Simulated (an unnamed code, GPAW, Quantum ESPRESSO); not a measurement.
# Simulated XPS, UPS and emission spectra of Mg3Sb2, part 2 of 8

Wanted: projected DOS of Mg3Sb2, weighted into photoemission and X-ray emission spectra, at several levels of theory.

unnamed code, Quantum ESPRESSO 7.5 and GPAW 26.7.0; DFT, PBE, plane-wave PAW, default files, scalar-relativistic (the session's first sound run).

So far: Set-up; The base run.

The database entry behind the starting cell differs from later determinations by our own check (about 0.5 % long), so it need not match the best structure at ambient conditions.

### Step 3. With spin–orbit coupling

This step: DFT, PBE, plane-wave PAW, default files, with spin-orbit coupling (unnamed code).

Spin–orbit coupling splits and shifts levels of heavy atoms, so the bands are solved again with spinors.

input.yaml reads:

```yaml
crystal:
  lattice:
    - [4.582, 0.0, 0.0]
    - [-2.291, 3.9681284001, 0.0]
    - [0.0, 0.0, 7.244]
  atoms:
    - { symbol: Sb, position: [0.6666666667, 0.3333333333, 0.765] }
    - { symbol: Sb, position: [0.3333333333, 0.6666666667, 0.235] }
    - { symbol: Mg, position: [0.0, 0.0, 0.0] }
    - { symbol: Mg, position: [0.6666666667, 0.3333333333, 0.37] }
    - { symbol: Mg, position: [0.3333333333, 0.6666666667, 0.63] }
kpoints:
  mp_grid: { grid: [12, 12, 6] }
  band_path:
    path:
      - [[0.0, 0.0, 0.0], [0.5, 0.0, 0.0], [0.333333, 0.333333, 0.0], [0.0, 0.0, 0.0], [0.0, 0.0, 0.5], [0.5, 0.0, 0.5], [0.333333, 0.333333, 0.5], [0.0, 0.0, 0.5]]
      - [[0.5, 0.0, 0.5], [0.5, 0.0, 0.0]]
      - [[0.333333, 0.333333, 0.5], [0.333333, 0.333333, 0.0]]
    npoints: 10
scf:
  occupations: { method: fermi_dirac, width: 0.05 }
  n_extra_bands: 28
hamiltonian:
  xc: pbe
  pseudopotentials: { kind: paw_fr }
output:
  forces: true
  stress: true
  dos:
    projected: true
    de: 0.05
    e_range: [-30, 12]
    nscf_kmesh: { grid: [18, 18, 8] }
    method: { smearing: { sigma: 0.08, scheme: gaussian } }
  fatbands: true
magnetization:
  noncollinear: true
  spin_orbit: true
```

On the command line:

```sh
> dft run input.yaml --threads 4 --pin off --max-ram 12288MiB --backend cpu --events-out ev --progress --plain --runs-dir out
```

Numbers of over 12 decimals in the logs are rounded to 6 here.

The program printed:

```text
[...]
non-collinear run that drives no moment, with spin-orbit: no starting moment large enough to seed its density (crystal.atoms[].spin), no starting occupations that ask for one, no magnetisation constraint and no magnetic field, so the semilocal B_xc is pinned to zero
Crystal: 5 atoms, lattice volume = 131.710 Å³
Basis set: ecut = 420 eV, 2599 PW (Γ), exchange–correlation on 64×64×100 points (8 copies of the dense FFT grid, shifted against one another)
Bands: 88, of which v1, the nominal top of the filled ones, is band 60 counted from 1 (59 counted from 0)
Symmetry: 12 space group operations + 12 with time reversal
[...]
k-points: 100 of 864
Projection manifold: j_resolved (fully-relativistic pseudo-atomic orbitals)
[...]
SCF iter   1: F=—  HF=-18747.382869 eV  |F-HF|=—  |Δ(HF+E_count)|=         —  Δρ=2.91e-2  dr2=1.28e0  dr2_m=0.00e0 (ungated)  ethr=3.10e-3  |M|=0.00e0 ∫|m|=0.00e0 μB  |m|>n=0.0e0 m-floor=0.0e0 τ_xc=0.0e0  β_m=0.30  ⟨swp⟩=8.5  Hψ=24982  notcnv=0  defer=1326
[...]
spin=Noncollinear: Kerker preconditioning applied to the charge; magnetization (m_x, m_y, m_z) channels mix plain (no charge-response kernel on spin).
SCF iter   2: F=—  HF=-18747.263476 eV  |F-HF|=—  |Δ(HF+E_count)|=   1.19e-1  Δρ=2.14e-2  dr2=8.21e-1  dr2_m=0.00e0 (ungated)  ethr=2.13e-3  |M|=0.00e0 ∫|m|=0.00e0 μB  |m|>n=0.0e0 m-floor=0.0e0 τ_xc=0.0e0  β_m=0.65  ⟨swp⟩=2.0  Hψ=5428  notcnv=0  defer=1944
[...]
spin=Noncollinear: Resta preconditioning applied to the charge; magnetization (m_x, m_y, m_z) channels mix plain (no charge-response kernel on spin).
SCF iter   3: F=—  HF=-18747.194566 eV  |F-HF|=—  |Δ(HF+E_count)|=   6.89e-2  Δρ=4.09e-3  dr2=7.01e-2  dr2_m=0.00e0 (ungated)  ethr=1.37e-3  |M|=0.00e0 ∫|m|=0.00e0 μB  |m|>n=0.0e0 m-floor=0.0e0 τ_xc=0.0e0  β_m=0.65  ⟨swp⟩=2.9  Hψ=5766  notcnv=0  defer=2016
[...]
SCF iter   9: F=-18747.186993 eV  HF=-18747.186993 eV  |F-HF|=1.22e-9  |Δ(HF+E_count)|=   3.13e-7  Δρ=2.75e-6  dr2=1.03e-8  dr2_m=0.00e0 (ungated)  ethr=1.67e-10  |M|=0.00e0 ∫|m|=0.00e0 μB  |m|>n=0.0e0 m-floor=0.0e0 τ_xc=0.0e0  ⟨swp⟩=13.4  Hψ=26093  notcnv=0
SCF 1 converged in 9 iterations: F = -18747.186993 eV  dr2 = 1.03e-8
[...]
NSCF: frozen V_eff on 93 k-points
[...]
SCF converged after 9 iterations
Magnetization: |M| = 0.0000 μB,  M = (+0.0000, +0.0000, +0.0000) μB
Absolute magnetization: 0.0000 μB (∫|m|)
  site 0: m = (+0.0000, +0.0000, +0.0000) μB, |m| = 0.0000 μB  (R = 1.16 Å)
  site 1: m = (+0.0000, +0.0000, +0.0000) μB, |m| = 0.0000 μB  (R = 1.16 Å)
  site 2: m = (+0.0000, +0.0000, +0.0000) μB, |m| = 0.0000 μB  (R = 1.30 Å)
  site 3: m = (+0.0000, +0.0000, +0.0000) μB, |m| = 0.0000 μB  (R = 1.16 Å)
  site 4: m = (+0.0000, +0.0000, +0.0000) μB, |m| = 0.0000 μB  (R = 1.16 Å)
Free energy (F): -18747.186993 eV
[...]
Internal energy: -18747.185960 eV  (E = F + TS)
E sigma→0 (E₀):  -18747.186476 eV
Entropy (-TS):   -0.001033 eV (-0.207 meV/atom)
Fermi energy:    7.334752 eV
[...]
--- Forces (eV/Å), atoms counted from 1 ---
  atom   1  Sb     0.00000000    -0.00000000     0.47576769
  atom   2  Sb    -0.00000000     0.00000000    -0.47576769
  atom   3  Mg     0.00000000     0.00000000     0.00000000
  atom   4  Mg     0.00000000     0.00000000    -0.15429889
  atom   5  Mg     0.00000000    -0.00000000     0.15429889
  max |Σ_I F_I| component: 1.67e-16 eV/Å
--- Stress (GPa, compression-positive) ---
        0.659087       0.000000      -0.000000
        0.000000       0.659087      -0.000000
       -0.000000       0.000000       1.401800
  P = ⅓ Tr σ = 0.9067 GPa (9.067 kbar)
--- Band table (eV; the first three rows and the last of 100) ---
  k-point 0: bands = [... 56 lower, 7.0761, 7.0761, 7.3165, 7.3165, 8.3602, 8.3602, 8.5376, 8.5376, ... 24 higher]
  k-point 1: bands = [... 56 lower, 6.7835, 6.7835, 7.0286, 7.0286, 8.5944, 8.5944, 8.9095, 8.9095, ... 24 higher]
  k-point 2: bands = [... 56 lower, 6.5093, 6.5093, 6.9011, 6.9011, 8.8105, 8.8105, 9.2728, 9.2728, ... 24 higher]
  k-point 99: bands = [... 56 lower, 6.1878, 6.1878, 6.2954, 6.2954, 9.1393, 9.1393, 9.1444, 9.1444, ... 24 higher]
```

Wall time 3.1 min (4 threads of Intel Xeon Platinum 8375C at 2.90GHz (Ice Lake), shared host); peak memory 3 GiB.

This step gave:

```yaml
free_energy: -18747.1870 eV
energy_at_zero_smearing: -18747.1865 eV
smearing_term_ts: 0.001033 eV
fermi_energy: 7.335 eV
pressure: 0.9067 GPa
gap_on_the_k_mesh: 0.08755 eV
share_of_occupied_states_in_no_projected_shell: 0.0143 of the occupied states in the window
gap_on_the_path: 0.1617 eV
least_direct_gap_on_the_path: 1.044 eV
```

The electronic bands at the labelled points (eV, zero at the valence-band maximum; v1 is the highest filled band, c1 the lowest empty one):

```csv
point,v4,v3,v2,v1,c1,c2,c3,c4
Γ,-0.24,-0.24,0.00,0.00,1.04,1.04,1.22,1.22
halfway,-0.89,-0.89,-0.54,-0.54,1.14,1.14,2.23,2.23
M,-2.31,-2.31,-0.95,-0.95,0.43,0.43,1.94,1.94
halfway,-2.28,-2.28,-1.80,-1.80,0.67,0.67,2.04,2.04
K,-2.58,-2.58,-2.45,-2.45,0.16,0.16,4.08,4.08
halfway,-1.31,-1.31,-0.87,-0.87,1.52,1.52,2.62,2.62
Γ,-0.24,-0.24,0.00,0.00,1.04,1.04,1.22,1.22
halfway,-0.70,-0.70,-0.34,-0.34,1.37,1.37,1.85,1.85
A,-0.71,-0.71,-0.53,-0.53,1.75,1.75,1.83,1.83
halfway,-1.39,-1.39,-1.31,-1.31,0.93,0.93,1.89,1.89
L,-1.62,-1.62,-1.51,-1.51,0.39,0.39,1.30,1.30
halfway,-1.29,-1.29,-1.16,-1.16,1.21,1.21,1.56,1.56
H,-1.13,-1.13,-1.02,-1.02,1.82,1.82,1.83,1.83
halfway,-1.69,-1.69,-1.51,-1.51,1.60,1.60,2.57,2.57
A,-0.71,-0.71,-0.53,-0.53,1.75,1.75,1.83,1.83
jump to L,-1.62,-1.62,-1.51,-1.51,0.39,0.39,1.30,1.30
halfway,-1.66,-1.66,-1.21,-1.21,0.32,0.32,1.15,1.15
M,-2.31,-2.31,-0.95,-0.95,0.43,0.43,1.94,1.94
jump to H,-1.13,-1.13,-1.02,-1.02,1.82,1.82,1.83,1.83
halfway,-1.86,-1.86,-1.79,-1.79,0.90,0.90,2.89,2.89
K,-2.58,-2.58,-2.45,-2.45,0.16,0.16,4.08,4.08
```

Of the projections kept (Sb s, Sb p, Mg s, not projected), the largest for each band there; the rest of the weight can lie on other orbitals:

```
point         v4         v3         v2         v1                  c1                  c2                  c3                  c4
    Γ  Sb p 0.97  Sb p 0.97  Sb p 0.94  Sb p 0.94           Mg s 0.54           Mg s 0.54           Mg s 0.72           Mg s 0.72
    M  Sb p 0.66  Sb p 0.66  Sb p 0.96  Sb p 0.96           Mg s 0.59           Mg s 0.59  not projected 0.40  not projected 0.40
    K  Sb p 0.86  Sb p 0.86  Sb p 0.92  Sb p 0.92           Mg s 0.46           Mg s 0.46  not projected 0.68  not projected 0.68
    Γ  Sb p 0.97  Sb p 0.97  Sb p 0.94  Sb p 0.94           Mg s 0.54           Mg s 0.54           Mg s 0.72           Mg s 0.72
    A  Sb p 0.93  Sb p 0.93  Sb p 0.98  Sb p 0.98  not projected 0.57  not projected 0.57           Mg s 0.65           Mg s 0.65
    L  Sb p 0.81  Sb p 0.81  Sb p 0.94  Sb p 0.94           Mg s 0.72           Mg s 0.72  not projected 0.96  not projected 0.96
```

The DOS has structure finer than the step of the table below, so its rows give means over 2 eV, whole bins alone (the curve runs from -29.9 to 6.25 eV). Peaks (eV: height): total -28.9: 43.4, -27.7: 74.3; Sb 5p -4.3: 2.81, -3.8: 2.14, -1.8: 3.29, -1.1: 3.81; Sb 5s -8.9: 5.23; Mg 3s -4.3: 1.09, 0.9: 0.902, 1.7: 0.909, 2.5: 0.896; Mg 3p* 3.1: 3.31, 4.1: 2.84, 5.5: 3.35.

* holds the states left over by the projection beside any projected weight of its own. Table of DOS by E, zero at the valence-band maximum; means over each step; values in states/eV/cell:

| E (eV) | total | Sb 5p | Sb 5s | Mg 3s | Mg 3p* | Sb 4d |
| --- | --- | --- | --- | --- | --- | --- |
| -28 | 8.35 | 1.6e-4 | 1.0e-5 | 0.00224 | 2.8e-5 | 8.35 |
| -26 | 0 | 0 | 0 | 0 | 0 | 0 |
| -24 | 0 | 0 | 0 | 0 | 0 | 0 |
| -22 | 0 | 0 | 0 | 0 | 0 | 0 |
| -20 | 0 | 0 | 0 | 0 | 0 | 0 |
| -18 | 0 | 0 | 0 | 0 | 0 | 0 |
| -16 | 0 | 0 | 0 | 0 | 0 | 0 |
| -14 | 0 | 0 | 0 | 0 | 0 | 0 |
| -12 | 0 | 0 | 0 | 0 | 0 | 0 |
| -10 | 1.38 | 0.0225 | 1.06 | 0.287 | 0.00685 | 9.1e-5 |
| -8 | 0.624 | 0.00755 | 0.585 | 0.0259 | 0.00574 | 0 |
| -6 | 0.00417 | 0.00269 | 2.9e-5 | 0.00143 | 2.2e-5 | 0 |
| -4 | 2.33 | 1.63 | 0.118 | 0.544 | 0.0405 | 5.5e-4 |
| -2 | 3.14 | 2.71 | 0.0561 | 0.199 | 0.178 | 4.8e-4 |
| 0 | 0.948 | 0.557 | 0.0184 | 0.261 | 0.111 | 4.2e-4 |
| 2 | 2.63 | 0.315 | 0.0846 | 0.728 | 1.50 | 8.3e-4 |
| 4 | 3.34 | 0.302 | 0.0401 | 0.418 | 2.58 | 4.0e-4 |

Maxima picked by a test of local sharpness, so broad peaks and shoulders can be missing; peaks within 0.45 eV of a curve's cut are left out. Valence peaks, by row:

| photon energy (eV) | binding energy (eV) | height (% of the maximum within 13 eV) | main shell | its share (%) |
| --- | --- | --- | --- | --- |
| 21.2 | 4.321 | 69.02 | Sb 5p | 95.27 |
| 21.2 | 1.871 | 87.69 | Sb 5p | 99.02 |
| 21.2 | 1.171 | 100 | Sb 5p | 99.49 |
| 100 | 28.92 | 1405 | Sb 4d | 100 |
| 100 | 27.77 | 1989 | Sb 4d | 100 |
| 100 | 9.021 | 100 | Sb 5s | 90.05 |
| 100 | 4.321 | 34.87 | Mg 3s | 56.65 |
| 100 | 3.271 | 22.56 | Mg 3s | 41.6 |
| 100 | 1.921 | 22.3 | Sb 5p | 55.53 |
| 100 | 1.471 | 21.68 | Sb 5p | 60.84 |
| 250 | 28.92 | 614.1 | Sb 4d | 99.99 |
| 250 | 27.77 | 869.1 | Sb 4d | 99.99 |
| 250 | 9.021 | 100 | Sb 5s | 92.9 |
| 250 | 4.321 | 45 | Sb 5p | 57.27 |
| 250 | 3.221 | 31.56 | Sb 5p | 63.31 |
| 250 | 1.871 | 40.7 | Sb 5p | 83.6 |
| 250 | 1.171 | 43.34 | Sb 5p | 89.95 |
| 1487 | 28.92 | 920.8 | Sb 4d | 100 |
| 1487 | 27.77 | 1303 | Sb 4d | 100 |
| 1487 | 9.021 | 100 | Sb 5s | 95.3 |
| 1487 | 4.321 | 54.69 | Sb 5p | 79 |
| 1487 | 3.221 | 41.46 | Sb 5p | 80.8 |
| 1487 | 1.871 | 61.14 | Sb 5p | 93.29 |
| 1487 | 1.421 | 63.69 | Sb 5p | 94.96 |
| 1487 | 1.171 | 67.92 | Sb 5p | 96.24 |
| 8048 | 28.92 | 92.24 | Sb 4d | 99.97 |
| 8048 | 27.77 | 130.6 | Sb 4d | 99.98 |
| 8048 | 9.021 | 100 | Sb 5s | 98.6 |
| 8048 | 4.271 | 28.7 | Sb 5p | 77.21 |
| 8048 | 3.221 | 22.62 | Sb 5p | 76.52 |
| 8048 | 1.871 | 31.86 | Sb 5p | 92.49 |
| 8048 | 1.421 | 33.02 | Sb 5p | 94.64 |
| 8048 | 1.171 | 35.13 | Sb 5p | 96.12 |

Spectra as before, but with a recipe of its own (widths, and in some runs the light), which changes peak heights and what is resolved: Gaussian 0.2 eV, Lorentzian 0.05 eV plus 0.03 times the binding energy, linear light, analyser at 10°, Fermi edge at 300 K; some photon energies differ too.

The two runs compared:

```csv
quantity,this run,base run,difference
gap on the path (eV),0.1617,0.2936,-0.132
least direct gap on the path (eV),1.0436,1.1691,-0.125
gap on the k-mesh (eV),0.087545,0.21707,-0.130
```

The two runs differ clearly in the gap on the k-mesh: 0.0875 eV against 0.217 eV.

### Step 4. With PBEsol

This step: DFT, PBEsol, plane-wave PAW, default files, scalar-relativistic (unnamed code).

The run is repeated with PBEsol on the same cell, to see how much the levels hang on the functional.

input.yaml: that of step 3 with these lines changed.

```diff
@@ -21,6 +21,6 @@
   occupations: { method: fermi_dirac, width: 0.05 }
-  n_extra_bands: 28
+  n_extra_bands: 14
 hamiltonian:
-  xc: pbe
-  pseudopotentials: { kind: paw_fr }
+  xc: pbesol
+  pseudopotentials: { kind: paw }
 output:
@@ -33,6 +33,2 @@
     nscf_kmesh: { grid: [18, 18, 8] }
-    method: { smearing: { sigma: 0.08, scheme: gaussian } }
   fatbands: true
-magnetization:
-  noncollinear: true
-  spin_orbit: true
```

The program printed:

```text
[...]
Crystal: 5 atoms, lattice volume = 131.710 Å³
Basis set: ecut = 420 eV, 2599 PW (Γ), exchange–correlation on 64×64×100 points (8 copies of the dense FFT grid, shifted against one another)
Bands: 44, of which v1, the nominal top of the filled ones, is band 30 counted from 1 (29 counted from 0)
Symmetry: 12 space group operations
[...]
k-points: 100 of 864
[...]
SCF iter   1: F=—  HF=-18554.198934 eV  |F-HF|=—  |Δ(HF+E_count)|=         —  Δρ=3.22e-3  dr2=1.73e-2  ethr=1.77e-3  ⟨swp⟩=8.5  Hψ=22870  notcnv=0  defer=316
[...]
SCF iter   7: F=-18554.193269 eV  HF=-18554.193269 eV  |F-HF|=1.98e-8  |Δ(HF+E_count)|=   1.49e-7  Δρ=4.19e-6  dr2=3.22e-8  ethr=1.67e-10  ⟨swp⟩=12.9  Hψ=24580  notcnv=0
SCF 1 converged in 7 iterations: F = -18554.193269 eV  dr2 = 3.22e-8
[...]
SCF converged after 7 iterations
Free energy (F): -18554.193269 eV
[...]
Internal energy: -18554.192747 eV  (E = F + TS)
E sigma→0 (E₀):  -18554.193008 eV
Entropy (-TS):   -0.000522 eV (-0.104 meV/atom)
Fermi energy:    7.175808 eV
[...]
--- Forces (eV/Å), atoms counted from 1 ---
  atom   1  Sb     0.00000000    -0.00000000     0.45108160
  atom   2  Sb    -0.00000000     0.00000000    -0.45108160
  atom   3  Mg     0.00000000     0.00000000     0.00000000
  atom   4  Mg     0.00000000     0.00000000    -0.16097388
  atom   5  Mg     0.00000000    -0.00000000     0.16097388
  max |Σ_I F_I| component: 6.94e-18 eV/Å
--- Stress (GPa, compression-positive) ---
       -0.739316       0.000000      -0.000000
        0.000000      -0.739316       0.000000
       -0.000000       0.000000      -0.016838
  P = ⅓ Tr σ = -0.4985 GPa (-4.985 kbar)
--- Band table (eV; the first three rows and the last of 100) ---
  k-point 0: bands = [... 26 lower, 6.0594, 6.7729, 6.7729, 7.0866, 8.1941, 8.3954, 10.2376, 10.2376, ... 10 higher]
  k-point 1: bands = [... 26 lower, 6.1012, 6.3365, 6.7263, 6.7263, 8.4517, 8.7516, 10.1161, 10.1161, ... 10 higher]
  k-point 2: bands = [... 26 lower, 6.2149, 6.2149, 6.6013, 6.6013, 8.6663, 9.1231, 9.9732, 9.9732, ... 10 higher]
  k-point 99: bands = [... 26 lower, 3.2863, 3.7752, 6.1486, 6.1486, 9.0164, 9.0164, 9.5918, 9.7147, ... 10 higher]
```

The job ended after 19 s (4 threads; peak memory 1.1 GiB; 73 s of CPU time).

Numbers from this step:

| Item | Value |
| --- | --- |
| free energy | -18554.1933 eV |
| energy at zero smearing | -18554.1930 eV |
| smearing term TS | 5.22e-4 eV |
| Fermi energy | 7.176 eV |
| pressure | -0.4985 GPa |
| gap on the k-mesh | 0.2157 eV |
| gap on the path | 0.2722 eV |
| least direct gap on the path | 1.107 eV |

Electronic bands along the path, in eV, zero at the valence-band maximum; v1 is the highest filled band, c1 the lowest empty one:

| point | v4 | v3 | v2 | v1 | c1 | c2 | c3 | c4 |
| --- | --- | --- | --- | --- | --- | --- | --- | --- |
| Γ | -1.03 | -0.31 | -0.31 | 0.00 | 1.11 | 1.31 | 3.15 | 3.15 |
| halfway | -2.40 | -1.76 | -0.64 | -0.52 | 1.25 | 2.33 | 2.80 | 3.32 |
| M | -3.14 | -2.20 | -2.16 | -0.82 | 0.54 | 2.04 | 2.10 | 2.90 |
| halfway | -3.02 | -2.97 | -2.12 | -1.71 | 0.79 | 2.14 | 3.35 | 3.91 |
| K | -3.51 | -2.47 | -2.47 | -2.43 | 0.27 | 4.21 | 4.51 | 4.51 |
| halfway | -3.10 | -1.88 | -1.10 | -0.81 | 1.66 | 2.75 | 2.79 | 3.34 |
| Γ | -1.03 | -0.31 | -0.31 | 0.00 | 1.11 | 1.31 | 3.15 | 3.15 |
| halfway | -0.94 | -0.94 | -0.41 | -0.41 | 1.46 | 1.93 | 2.95 | 2.95 |
| A | -0.76 | -0.76 | -0.60 | -0.60 | 1.82 | 1.93 | 2.85 | 2.85 |
| halfway | -1.94 | -1.64 | -1.29 | -1.22 | 1.05 | 1.97 | 3.40 | 3.53 |
| L | -1.68 | -1.64 | -1.61 | -1.47 | 0.52 | 1.37 | 1.84 | 2.36 |
| halfway | -2.90 | -2.65 | -1.13 | -1.05 | 1.34 | 1.66 | 2.80 | 2.89 |
| H | -3.80 | -3.31 | -0.94 | -0.94 | 1.93 | 1.93 | 2.50 | 2.63 |
| halfway | -2.04 | -2.00 | -1.53 | -1.44 | 1.74 | 2.65 | 3.07 | 3.54 |
| A | -0.76 | -0.76 | -0.60 | -0.60 | 1.82 | 1.93 | 2.85 | 2.85 |
| jump to L | -1.68 | -1.64 | -1.61 | -1.47 | 0.52 | 1.37 | 1.84 | 2.36 |
| halfway | -2.58 | -2.06 | -1.49 | -1.12 | 0.44 | 1.22 | 2.74 | 3.50 |
| M | -3.14 | -2.20 | -2.16 | -0.82 | 0.54 | 2.04 | 2.10 | 2.90 |
| jump to H | -3.80 | -3.31 | -0.94 | -0.94 | 1.93 | 1.93 | 2.50 | 2.63 |
| halfway | -3.94 | -2.84 | -1.70 | -1.70 | 1.01 | 3.03 | 3.03 | 4.05 |
| K | -3.51 | -2.47 | -2.47 | -2.43 | 0.27 | 4.21 | 4.51 | 4.51 |

Of the projections kept (Sb s, Sb p, Mg s, not projected), the largest for each band there; the rest of the weight can lie on other orbitals:

```csv
point,v4,v3,v2,v1,c1,c2,c3,c4
Γ,Sb p 0.94,Sb p 0.97,Sb p 0.97,Sb p 0.94,Mg s 0.54,Mg s 0.72,not projected 0.99,not projected 0.99
M,Sb p 0.90,Sb p 0.95,Sb p 0.66,Sb p 0.97,Mg s 0.59,not projected 0.40,not projected 0.71,not projected 1.00
K,Sb p 0.64,Sb p 0.87,Sb p 0.87,Sb p 0.95,Mg s 0.46,not projected 0.70,Mg s 0.44,Mg s 0.44
Γ,Sb p 0.94,Sb p 0.97,Sb p 0.97,Sb p 0.94,Mg s 0.54,Mg s 0.72,not projected 0.99,not projected 0.99
A,Sb p 0.94,Sb p 0.94,Sb p 0.98,Sb p 0.98,not projected 0.56,Mg s 0.65,not projected 0.99,not projected 0.99
L,Sb p 0.95,Sb p 0.92,Sb p 0.76,Sb p 0.94,Mg s 0.72,not projected 0.96,Mg s 0.53,not projected 0.93
```

Simulated valence spectra by photon energy, shown to 13 eV, since a deeper line would dwarf them at some energies; the 100 % can be that line's tail at the edge; this run's widths, added to any smearing of the DOS itself: Gaussian 0.1 eV, Lorentzian 0.2 eV plus 0.03 an eV of depth. The intensity by binding energy, zero at the valence-band maximum; values in % of the maximum within 13 eV:

| binding energy (eV) | 21.2 eV | 100 eV | 1486.7 eV | 9251.7 eV |
| --- | --- | --- | --- | --- |
| -1.0 | 1.63 | 2.06 | 2.25 | 0.914 |
| -0.5 | 2.74 | 2.71 | 3.19 | 1.42 |
| 0.0 | 7.52 | 5.19 | 7.06 | 3.52 |
| 0.5 | 39.4 | 21.1 | 32.4 | 17.3 |
| 1.0 | 94.6 | 50.8 | 77.0 | 41.6 |
| 1.5 | 88.9 | 50.7 | 73.6 | 39.9 |
| 2.0 | 80.6 | 48.3 | 68.0 | 37.0 |
| 2.5 | 63.8 | 41.8 | 55.9 | 30.7 |
| 3.0 | 52.8 | 39.1 | 48.8 | 27.2 |
| 3.5 | 46.9 | 39.0 | 45.7 | 25.9 |
| 4.0 | 59.3 | 49.9 | 56.7 | 31.3 |
| 4.5 | 42.5 | 37.1 | 40.3 | 21.2 |
| 5.0 | 8.52 | 9.10 | 9.55 | 4.84 |
| 5.5 | 3.16 | 4.89 | 4.90 | 2.41 |
| 6.0 | 1.81 | 4.14 | 3.99 | 2.01 |
| 6.5 | 1.24 | 4.19 | 3.95 | 2.16 |
| 7.0 | 0.947 | 4.81 | 4.50 | 2.80 |
| 7.5 | 0.814 | 6.44 | 6.09 | 4.43 |
| 8.0 | 0.866 | 11.3 | 11.0 | 9.40 |
| 8.5 | 1.71 | 37.9 | 38.2 | 37.3 |
| 9.0 | 4.27 | 98.5 | 98.0 | 97.7 |
| 9.5 | 3.38 | 57.5 | 53.5 | 50.9 |
| 10.0 | 1.79 | 27.1 | 23.9 | 21.2 |
| 10.5 | 0.650 | 10.3 | 9.10 | 6.86 |
| 11.0 | 0.372 | 6.39 | 5.57 | 3.34 |
| 11.5 | - | 5.20 | 4.45 | 2.12 |
| 12.0 | - | 4.74 | 3.99 | 1.53 |
| 12.5 | - | 4.59 | 3.82 | 1.21 |

Spectra as before, but with a recipe of its own (widths, and in some runs the light), which changes peak heights and what is resolved: Gaussian 0.1 eV, Lorentzian 0.2 eV plus 0.03 times the binding energy, linear light, analyser at 54.7°, Fermi edge at 20 K; some photon energies differ too.

Side by side:

```
                         quantity  this run  base run  difference
             gap on the path (eV)    0.2722    0.2936     -0.0214
least direct gap on the path (eV)    1.1075    1.1691     -0.0616
           gap on the k-mesh (eV)   0.21568   0.21707    -0.00140
```

The two runs differ clearly in the least direct gap on the path: 1.11 eV against 1.17 eV.

(Continued in part 3 of 8.)

[Logs are printed without paths, hosts, clocks, repeated set-up lines and the standing remarks that a program may print on its own settings, such as how far it seeks lower states.]

[Hosts, paths, dates, database ids (printed as entryN), source tags and the programs' standing remarks are cut or masked in the printed files.]

[Maps of the electrostatic potential energy from the unnamed code leave out the sawtooth potential of an applied field or a dipole correction, so their vacuum need not be flat; work functions include it.]

[Peak lists hold at most the 14 tallest peaks of each spectrum; further lines can be left out.]
